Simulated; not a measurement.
## Angle-resolved view of bilayer T-CdI2

Wanted: the bands by layer, the work function or ionisation potential, and valence spectra of bilayer T-CdI2.

Main program and level: unnamed code; DFT, PBEsol, plane-wave PAW, default files, scalar-relativistic, in the first sound run; inputs show where later runs differ.

## (1) The starting structure

The cell holds 6 atoms: 4 I and 2 Cd. Cell: a = 4.244 Å, b = 4.244 Å, c = 25.278 Å, α = 90.0°, β = 90.0°, γ = 120.0°. It derives from CdI2. How the cell was made: sheets cut from a layered crystal; 2 sheets. Regions: L1, 1 atom (1 I); L2, 1 atom (1 Cd); L3, 1 atom (1 I); rest, 3 atoms (2 I and 1 Cd). Vacuum lies along c.

## (2) Relaxing the atoms

Levels and vacuum steps follow bond lengths, so the atoms are relaxed first. A dispersion term is on, which sets the spacing of the sheets.

Input file input.yaml:

```yaml
crystal:
  lattice:
    - [4.244, 0.0, 0.0]
    - [-2.122, 3.675411814, 0.0]
    - [0.0, 0.0, 25.2775256]
  atoms:
    - { symbol: I, position: [0.333333333, 0.666666667, 0.703293743] }
    - { symbol: Cd, position: [0.0, 0.0, 0.635673881] }
    - { symbol: I, position: [0.666666667, 0.333333333, 0.568054019] }
    - { symbol: I, position: [0.333333333, 0.666666667, 0.431945981] }
    - { symbol: Cd, position: [0.0, 0.0, 0.364326119] }
    - { symbol: I, position: [0.666666667, 0.333333333, 0.296706257] }
kpoints:
  mp_grid: { grid: [6, 6, 1] }
scf:
  occupations: { method: fermi_dirac, width: 0.02 }
  n_extra_bands: 8
hamiltonian:
  xc: pbesol
  pseudopotentials: { kind: paw }
  dispersion: d3bj
output:
  forces: true
  write_potential: true
  volumetric_format: []
relax:
  f_tol: 0.03
  max_steps: 45
```

Command:

```bash
> dft run input.yaml --threads 4 --pin off --max-ram 12288MiB --backend cpu --events-out ev --progress --plain --runs-dir out
```

Numbers of over 12 decimals in the logs are rounded to 6 here.

The log of the run:

```text
scf.n_extra_bands = 8 over 54 filled bands (N_el = 108.0): the run solves 62 bands
Engine: dft, aarch64-unknown-linux-gnu
Pseudopotentials: kind: paw
Pseudopotential: I, paw, valence charge 17, recommended cutoff 420 eV (normal), I.paw
Pseudopotential: Cd, paw, valence charge 20, recommended cutoff 420 eV (normal), Cd.paw
Functional definition: PBEsol
  exchange = pbesol_x
  correlation = pbesol_c
Crystal: 6 atoms, lattice volume = 394.290 Å³
Basis set: ecut = 420 eV, 7675 PW (Γ), exchange–correlation on 60×60×360 points (8 copies of the dense FFT grid, shifted against one another)
Bands: 62, of which v1, the nominal top of the filled ones, is band 54 counted from 1 (53 counted from 0)
Symmetry: 12 space group operations
Space group: P-3m1 (ITA 164), of the structure as read, at distance tolerance 7.3e-5 Å
k-points: 7 of 36
Non-local potential: I, projectors of the file, l = 0: 2, l = 1: 2, l = 2: 2, l = 3: 2
Non-local potential: Cd, projectors of the file, l = 0: 3, l = 1: 2, l = 2: 2, l = 3: 1
PAW form: soft (Blöchl's): semilocal exchange-correlation on the pseudo side does not see the compensation charge
PAW frozen core: I, regenerated for the run's functional, and the local potential with it (the file was generated under x = pbe(κ = 0.804, μ = 0.219515), c = pbe(β = 0.066725))
PAW frozen core: Cd, regenerated for the run's functional, and the local potential with it (the file was generated under x = pbe(κ = 0.804, μ = 0.219515), c = pbe(β = 0.066725))
PAW one-centre angular grid: I, 590 points (default); XC on 64 Gauss nodes
PAW one-centre angular grid: Cd, 590 points (default); XC on 64 Gauss nodes
Initial density: superposition of atomic densities (neutral atoms: chi_scale 0, normalization atom), corrected by the library's trained network
Initial wavefunctions: pseudopotential atomic-orbital guess
Functional: x = pbesol(κ = 0.804, μ = 0.123457), c = pbesol(β = 0.046)
SCF iter   1: F=—  HF=-46102.156497 eV  |F-HF|=—  |Δ(HF+E_count)|=         —  Δρ=2.38e-3  dr2=2.37e-2  ethr=1.77e-3  ⟨swp⟩=16.1  Hψ=2291  notcnv=0  defer=1
preconditioner: auto → Resta (q_TF=auto, 2.199 Å⁻¹)  ε∞=2.6  [insulator: Δε(μ)=2.338 eV  Ē_g=10.624 eV  σ=0.020 eV  W_gap=1.00  n_scr=82 (ndim 8)  ℏωp=13.5 eV  f_vac=0.483  D(μ)=0.00/eV (n_scr^D=0)  ε∞_Penn≈2.6  vacuum switching on, ρ_ref=8.2e-3 e/Å³]
SCF iter   2: F=—  HF=-46102.150637 eV  |F-HF|=—  |Δ(HF+E_count)|=   5.86e-3  Δρ=9.45e-4  dr2=5.14e-3  ethr=2.20e-5  ⟨swp⟩=3.4  Hψ=824  notcnv=0  defer=24
SCF iter   3: F=—  HF=-46102.150146 eV  |F-HF|=—  |Δ(HF+E_count)|=   4.91e-4  Δρ=3.27e-4  dr2=7.59e-4  ethr=4.76e-6  ⟨swp⟩=2.7  Hψ=623  notcnv=0  defer=24
SCF iter   4: F=—  HF=-46102.150141 eV  |F-HF|=—  |Δ(HF+E_count)|=   4.76e-6  Δρ=1.42e-4  dr2=8.32e-5  ethr=7.03e-7  ⟨swp⟩=2.0  Hψ=564  notcnv=0  defer=24
SCF iter   5: F=—  HF=-46102.150198 eV  |F-HF|=—  |Δ(HF+E_count)|=   5.65e-5  Δρ=4.95e-5  dr2=3.90e-5  ethr=7.70e-8  ⟨swp⟩=2.3  Hψ=609  notcnv=0  defer=24
SCF iter   6: F=-46102.150200 eV  HF=-46102.150199 eV  |F-HF|=1.09e-6  |Δ(HF+E_count)|=   1.33e-6  Δρ=1.64e-5  dr2=1.95e-6  ethr=2.08e-8  ⟨swp⟩=11.4  Hψ=3733  notcnv=0
SCF 1 converged in 6 iterations: F = -46102.150200 eV  dr2 = 1.95e-6
  greatest PAW one-centre occupation: 1.000 electrons in one spin orbital (limit 2), on the Cd atom at site 4 (counted from 0), in its partial waves of l = 0
relax step   1: F+E_penalty+E_count = -46102.15020012 eV  Δ(F+E_penalty+E_count) = +0.000e0 eV  max|allowed force component| = 1.494e-1 eV/Å  Δτ_max = 0.0000 Å  (6 SCF iters, dr2 threshold 2.25e-5 eV, accepted)
Initial density: handed on by an earlier stage of this run
Initial wavefunctions: those handed on with the density
iter 1 solved again at ethr=4.18e-5 eV; its pass at ethr=3.10e-3 eV (dr2=4.51e-2 eV) is discarded
SCF iter   1: F=—  HF=-46102.185105 eV  |F-HF|=—  |Δ(HF+E_count)|=         —  Δρ=4.39e-3  dr2=4.48e-2  ethr=4.18e-5  ⟨swp⟩=2.6  Hψ=1934  notcnv=0  defer=25
preconditioner: auto → Resta (q_TF=auto, 2.199 Å⁻¹)  ε∞=2.6  [insulator: Δε(μ)=2.411 eV  Ē_g=10.712 eV  σ=0.020 eV  W_gap=1.00  n_scr=82 (ndim 8)  ℏωp=13.5 eV  f_vac=0.494  D(μ)=0.00/eV (n_scr^D=0)  ε∞_Penn≈2.6  vacuum switching on, ρ_ref=8.3e-3 e/Å³]
SCF iter   2: F=—  HF=-46102.181712 eV  |F-HF|=—  |Δ(HF+E_count)|=   3.39e-3  Δρ=2.36e-3  dr2=1.30e-2  ethr=4.14e-5  ⟨swp⟩=2.0  Hψ=440  notcnv=0  defer=25
SCF iter   3: F=—  HF=-46102.182065 eV  |F-HF|=—  |Δ(HF+E_count)|=   3.53e-4  Δρ=3.13e-4  dr2=1.15e-3  ethr=1.21e-5  ⟨swp⟩=2.4  Hψ=599  notcnv=0  defer=25
SCF iter   4: F=—  HF=-46102.181691 eV  |F-HF|=—  |Δ(HF+E_count)|=   3.75e-4  Δρ=1.13e-4  dr2=1.07e-4  ethr=1.06e-6  ⟨swp⟩=2.9  Hψ=698  notcnv=0  defer=25
SCF iter   5: F=—  HF=-46102.181688 eV  |F-HF|=—  |Δ(HF+E_count)|=   2.90e-6  Δρ=4.57e-5  dr2=9.03e-6  ethr=9.93e-8  ⟨swp⟩=2.0  Hψ=513  notcnv=0  defer=25
SCF iter   6: F=-46102.181689 eV  HF=-46102.181689 eV  |F-HF|=2.74e-7  |Δ(HF+E_count)|=   9.82e-7  Δρ=1.19e-5  dr2=5.82e-7  ethr=1.29e-9  ⟨swp⟩=11.1  Hψ=3521  notcnv=0
SCF 2 converged in 6 iterations: F = -46102.181689 eV  dr2 = 5.82e-7
  Residual-converged pass: ⟨swp⟩=1.0  Hψ=462  notcnv=0  max |occ|·‖R‖ = 7.0e-9 eV (tolerance 1.0e-8 eV)  dr2=5.82e-7  dr2_onsite=2.44e-8  max |Δocc| = 0.0e0
relax step   2: F+E_penalty+E_count = -46102.18168886 eV  Δ(F+E_penalty+E_count) = -3.149e-2 eV  max|allowed force component| = 3.794e-2 eV/Å  Δτ_max = 0.1931 Å  (6 SCF iters, dr2 threshold 1.39e-6 eV, accepted)
SCF iter   1: F=—  HF=-46102.180566 eV  |F-HF|=—  |Δ(HF+E_count)|=         —  Δρ=2.80e-3  dr2=1.80e-2  ethr=1.67e-4  ⟨swp⟩=8.3  Hψ=1321  notcnv=0  defer=25
preconditioner: auto → Resta (q_TF=auto, 2.199 Å⁻¹)  ε∞=2.6  [insulator: Δε(μ)=2.381 eV  Ē_g=10.699 eV  σ=0.020 eV  W_gap=1.00  n_scr=82 (ndim 8)  ℏωp=13.5 eV  f_vac=0.499  D(μ)=0.00/eV (n_scr^D=0)  ε∞_Penn≈2.6  vacuum switching on, ρ_ref=8.3e-3 e/Å³]
SCF iter   2: F=—  HF=-46102.179417 eV  |F-HF|=—  |Δ(HF+E_count)|=   1.15e-3  Δρ=1.55e-3  dr2=5.40e-3  ethr=1.67e-5  ⟨swp⟩=2.4  Hψ=540  notcnv=0  defer=25
SCF iter   3: F=—  HF=-46102.179636 eV  |F-HF|=—  |Δ(HF+E_count)|=   2.19e-4  Δρ=1.72e-4  dr2=7.70e-4  ethr=5.00e-6  ⟨swp⟩=2.0  Hψ=590  notcnv=0  defer=25
SCF iter   4: F=—  HF=-46102.179515 eV  |F-HF|=—  |Δ(HF+E_count)|=   1.21e-4  Δρ=9.26e-5  dr2=4.23e-5  ethr=7.13e-7  ⟨swp⟩=2.0  Hψ=467  notcnv=0  defer=25
SCF iter   5: F=—  HF=-46102.179281 eV  |F-HF|=—  |Δ(HF+E_count)|=   2.35e-4  Δρ=2.61e-5  dr2=5.50e-6  ethr=3.92e-8  ⟨swp⟩=2.0  Hψ=591  notcnv=0  defer=25
SCF iter   6: F=—  HF=-46102.179280 eV  |F-HF|=—  |Δ(HF+E_count)|=   3.85e-7  Δρ=9.67e-6  dr2=2.59e-7  ethr=5.10e-9  ⟨swp⟩=3.0  Hψ=773  notcnv=0  defer=25
SCF iter   7: F=-46102.179280 eV  HF=-46102.179280 eV  |F-HF|=7.80e-9  |Δ(HF+E_count)|=   1.35e-7  Δρ=3.07e-6  dr2=3.22e-8  ethr=9.26e-11  ⟨swp⟩=10.0  Hψ=2846  notcnv=0
SCF 3 converged in 7 iterations: F = -46102.179280 eV  dr2 = 3.22e-8
relax step   3: F+E_penalty+E_count = -46102.17928026 eV  Δ(F+E_penalty+E_count) = +2.409e-3 eV  max|allowed force component| = 1.105e-1 eV/Å  Δτ_max = 0.1086 Å  (7 SCF iters, rejected (line search))
SCF iter   1: F=—  HF=-46102.184618 eV  |F-HF|=—  |Δ(HF+E_count)|=         —  Δρ=1.71e-3  dr2=6.46e-3  ethr=6.20e-5  ⟨swp⟩=6.1  Hψ=1091  notcnv=0  defer=25
preconditioner: auto → Resta (q_TF=auto, 2.199 Å⁻¹)  ε∞=2.6  [insulator: Δε(μ)=2.406 eV  Ē_g=10.707 eV  σ=0.020 eV  W_gap=1.00  n_scr=82 (ndim 8)  ℏωp=13.5 eV  f_vac=0.496  D(μ)=0.00/eV (n_scr^D=0)  ε∞_Penn≈2.6  vacuum switching on, ρ_ref=8.3e-3 e/Å³]
SCF iter   2: F=—  HF=-46102.184171 eV  |F-HF|=—  |Δ(HF+E_count)|=   4.47e-4  Δρ=9.41e-4  dr2=1.93e-3  ethr=5.98e-6  ⟨swp⟩=1.6  Hψ=510  notcnv=0  defer=25
SCF iter   3: F=—  HF=-46102.184202 eV  |F-HF|=—  |Δ(HF+E_count)|=   3.11e-5  Δρ=7.30e-5  dr2=4.63e-5  ethr=1.79e-6  ⟨swp⟩=2.0  Hψ=563  notcnv=0  defer=25
SCF iter   4: F=—  HF=-46102.183999 eV  |F-HF|=—  |Δ(HF+E_count)|=   2.03e-4  Δρ=3.95e-5  dr2=2.47e-5  ethr=4.29e-8  ⟨swp⟩=2.1  Hψ=594  notcnv=0  defer=25
SCF iter   5: F=—  HF=-46102.183997 eV  |F-HF|=—  |Δ(HF+E_count)|=   2.50e-6  Δρ=9.20e-6  dr2=3.61e-7  ethr=2.29e-8  ⟨swp⟩=2.0  Hψ=460  notcnv=0  defer=25
SCF iter   6: F=-46102.183997 eV  HF=-46102.183997 eV  |F-HF|=1.49e-8  |Δ(HF+E_count)|=   1.25e-7  Δρ=3.17e-6  dr2=3.17e-8  ethr=9.26e-11  ⟨swp⟩=10.6  Hψ=2918  notcnv=0
SCF 4 converged in 6 iterations: F = -46102.183997 eV  dr2 = 3.17e-8
relax step   4: F+E_penalty+E_count = -46102.18399669 eV  Δ(F+E_penalty+E_count) = -2.308e-3 eV  max|allowed force component| = 1.721e-2 eV/Å  Δτ_max = 0.0433 Å  (6 SCF iters, accepted)
NSCF: frozen V_eff on 7 k-points
the band table was solved once a step of the walk had ended and its energy, with any forces and stress, was formed, with the checks that follow a solve (2408 applications of the Hamiltonian). They found nothing against the state; the energy, forces and stress were not computed again (output.eigenvalues in the input reference)
SCF converged after 6 iterations
Free energy (F): -46102.183997 eV
Harris-Foulkes:  -46102.183997 eV  (|F-HF|=1.49e-8)
Internal energy: -46102.183997 eV  (E = F + TS)
E sigma→0 (E₀):  -46102.183997 eV
Fermi energy:    1.658464 eV
--- Per-component energies (eV) ---
  E_band       = -3136.367276
  E_kinetic    = 1766.192056
  E_local      = -91931.414622  (includes V_loc(G=0)·N_el)
  E_nonlocal   = -280.516898
  E_hartree    = 45506.074650
  E_xc         = -857.823389
  E_vxc        = -953.392617  (∫ρ·V_xc dr)
  E_paw        = -26975.350209  (= ΣΔE_a)
  E_vpaw       = -2749.403522  (= ΣTr[D̂ρ^β])
  E_aug_tail   = 0.000125  (compensation charges beyond the density's cutoff)
  E_ewald      = 26669.914018
  E_disp       = -1.592215  (pairwise vdW)
  E_core_change = 2.332488  (= ΣΔE_core)
  E_smearing   = -0.000000  (= −TS)
  E_closure    = -0.000000  (closes the sum)
  Σ components = -46102.183997   (vs F -46102.183997, Δ=0.00e0)
--- Forces (eV/Å), atoms counted from 1 ---
  atom   1  I      0.00000000     0.00000000    -0.00351369
  atom   2  Cd    -0.00000000    -0.00000000    -0.01721105
  atom   3  I      0.00000000    -0.00000000     0.01642002
  atom   4  I      0.00000000     0.00000000    -0.01642002
  atom   5  Cd     0.00000000     0.00000000     0.01721105
  atom   6  I      0.00000000    -0.00000000     0.00351369
  max |Σ_I F_I| component: 8.67e-18 eV/Å
--- Band table (eV; the first three rows and the last of 7) ---
  k-point 0: bands = [... 50 lower, 0.3124, 0.3124, 0.4241, 0.4241, 3.1039, 3.7815, 4.7451, 4.7973, ... 4 higher]
  k-point 1: bands = [... 50 lower, -0.2419, 0.2749, 0.3113, 0.4479, 3.7286, 3.9330, 5.4268, 5.5743, ... 4 higher]
  k-point 2: bands = [... 50 lower, -0.2215, 0.1254, 0.1912, 0.3705, 3.1335, 3.4936, 5.5054, 5.5895, ... 4 higher]
  k-point 6: bands = [... 50 lower, -0.4830, -0.4830, 0.1357, 0.1357, 3.3006, 3.8761, 6.2874, 6.2874, ... 4 higher]
--- Relaxed structure (4 steps of the walk, 3 accepted, 0 SCFs on fresh bases) ---
  F+E_penalty+E_count = -46102.18399669 eV   max|allowed force component| = 1.721e-2 eV/Å
  atoms:
    - { symbol: I, position: [0.333333, 0.666667, 0.694307] }
    - { symbol: Cd, position: [-3.4574103364010886e-18, 0, 0.627831] }
    - { symbol: I, position: [0.666667, 0.333333, 0.561494] }
    - { symbol: I, position: [0.333333, 0.666667, 0.438506] }
    - { symbol: Cd, position: [3.457410336401088e-18, 0, 0.372169] }
    - { symbol: I, position: [0.666667, 0.333333, 0.305693] }
```

Run time: 11 s. Hardware: 4 threads of Arm Neoverse V1, shared host; peak memory 0.9 GiB; 41 s of CPU time.

Relaxation path:

```tsv
step	energy less that of the first step (eV)	largest force component (eV/Å)
1	0.0000	0.1494
2	-0.0315	0.0379
3	-0.0291	0.1105
4	-0.0338	0.0172
```

Relaxation step 3 was tried and not accepted.

Forces are held to the 12 operations that the run works with; a distortion that breaks them can't arise in this run.

The atoms that moved most (Å):

```tsv
atom	dx	dy	dz	length
I6	0.000	0.000	0.227	0.227
I1	0.000	0.000	-0.227	0.227
Cd5	0.000	0.000	0.198	0.198
Cd2	0.000	0.000	-0.198	0.198
I3	0.000	0.000	-0.166	0.166
I4	0.000	0.000	0.166	0.166
```

The relaxed structure:

```xyz
6
Lattice="4.2440 0.0000 0.0000 -2.1220 3.6754 0.0000 0.0000 0.0000 25.2775" Properties=species:S:1:pos:R:3
I     0.0000    2.4503   17.5504
Cd    0.0000    0.0000   15.8700
I     2.1220    1.2251   14.1932
I     0.0000    2.4503   11.0843
Cd    0.0000    0.0000    9.4075
I     2.1220    1.2251    7.7272
```

This step gave:

- free energy: -46102.1840 eV
- Fermi energy: 1.658 eV
- symmetry operations: 12
- gap on the k-mesh: 2.403 eV
- ionisation potential, upper face: 6.287 eV
- upper vacuum level less the lowest empty level (Kohn–Sham affinity): 3.885 eV
- ionisation potential, lower face: 6.287 eV

The relaxation ends 5.6 meV an atom lower, with a largest force component of 0.017 eV/Å.

(Continued in part 2 of 3.)

[Logs are printed without paths, hosts, clocks, repeated set-up lines and the standing remarks that a program may print on its own settings, such as how far it seeks lower states.]

[Hosts, paths, dates, database ids (printed as entryN), source tags and the programs' standing remarks are cut or masked in the printed files.]

[Maps of the electrostatic potential energy from the program leave out the sawtooth potential of an applied field or a dipole correction, so their vacuum need not be flat; work functions include it.]
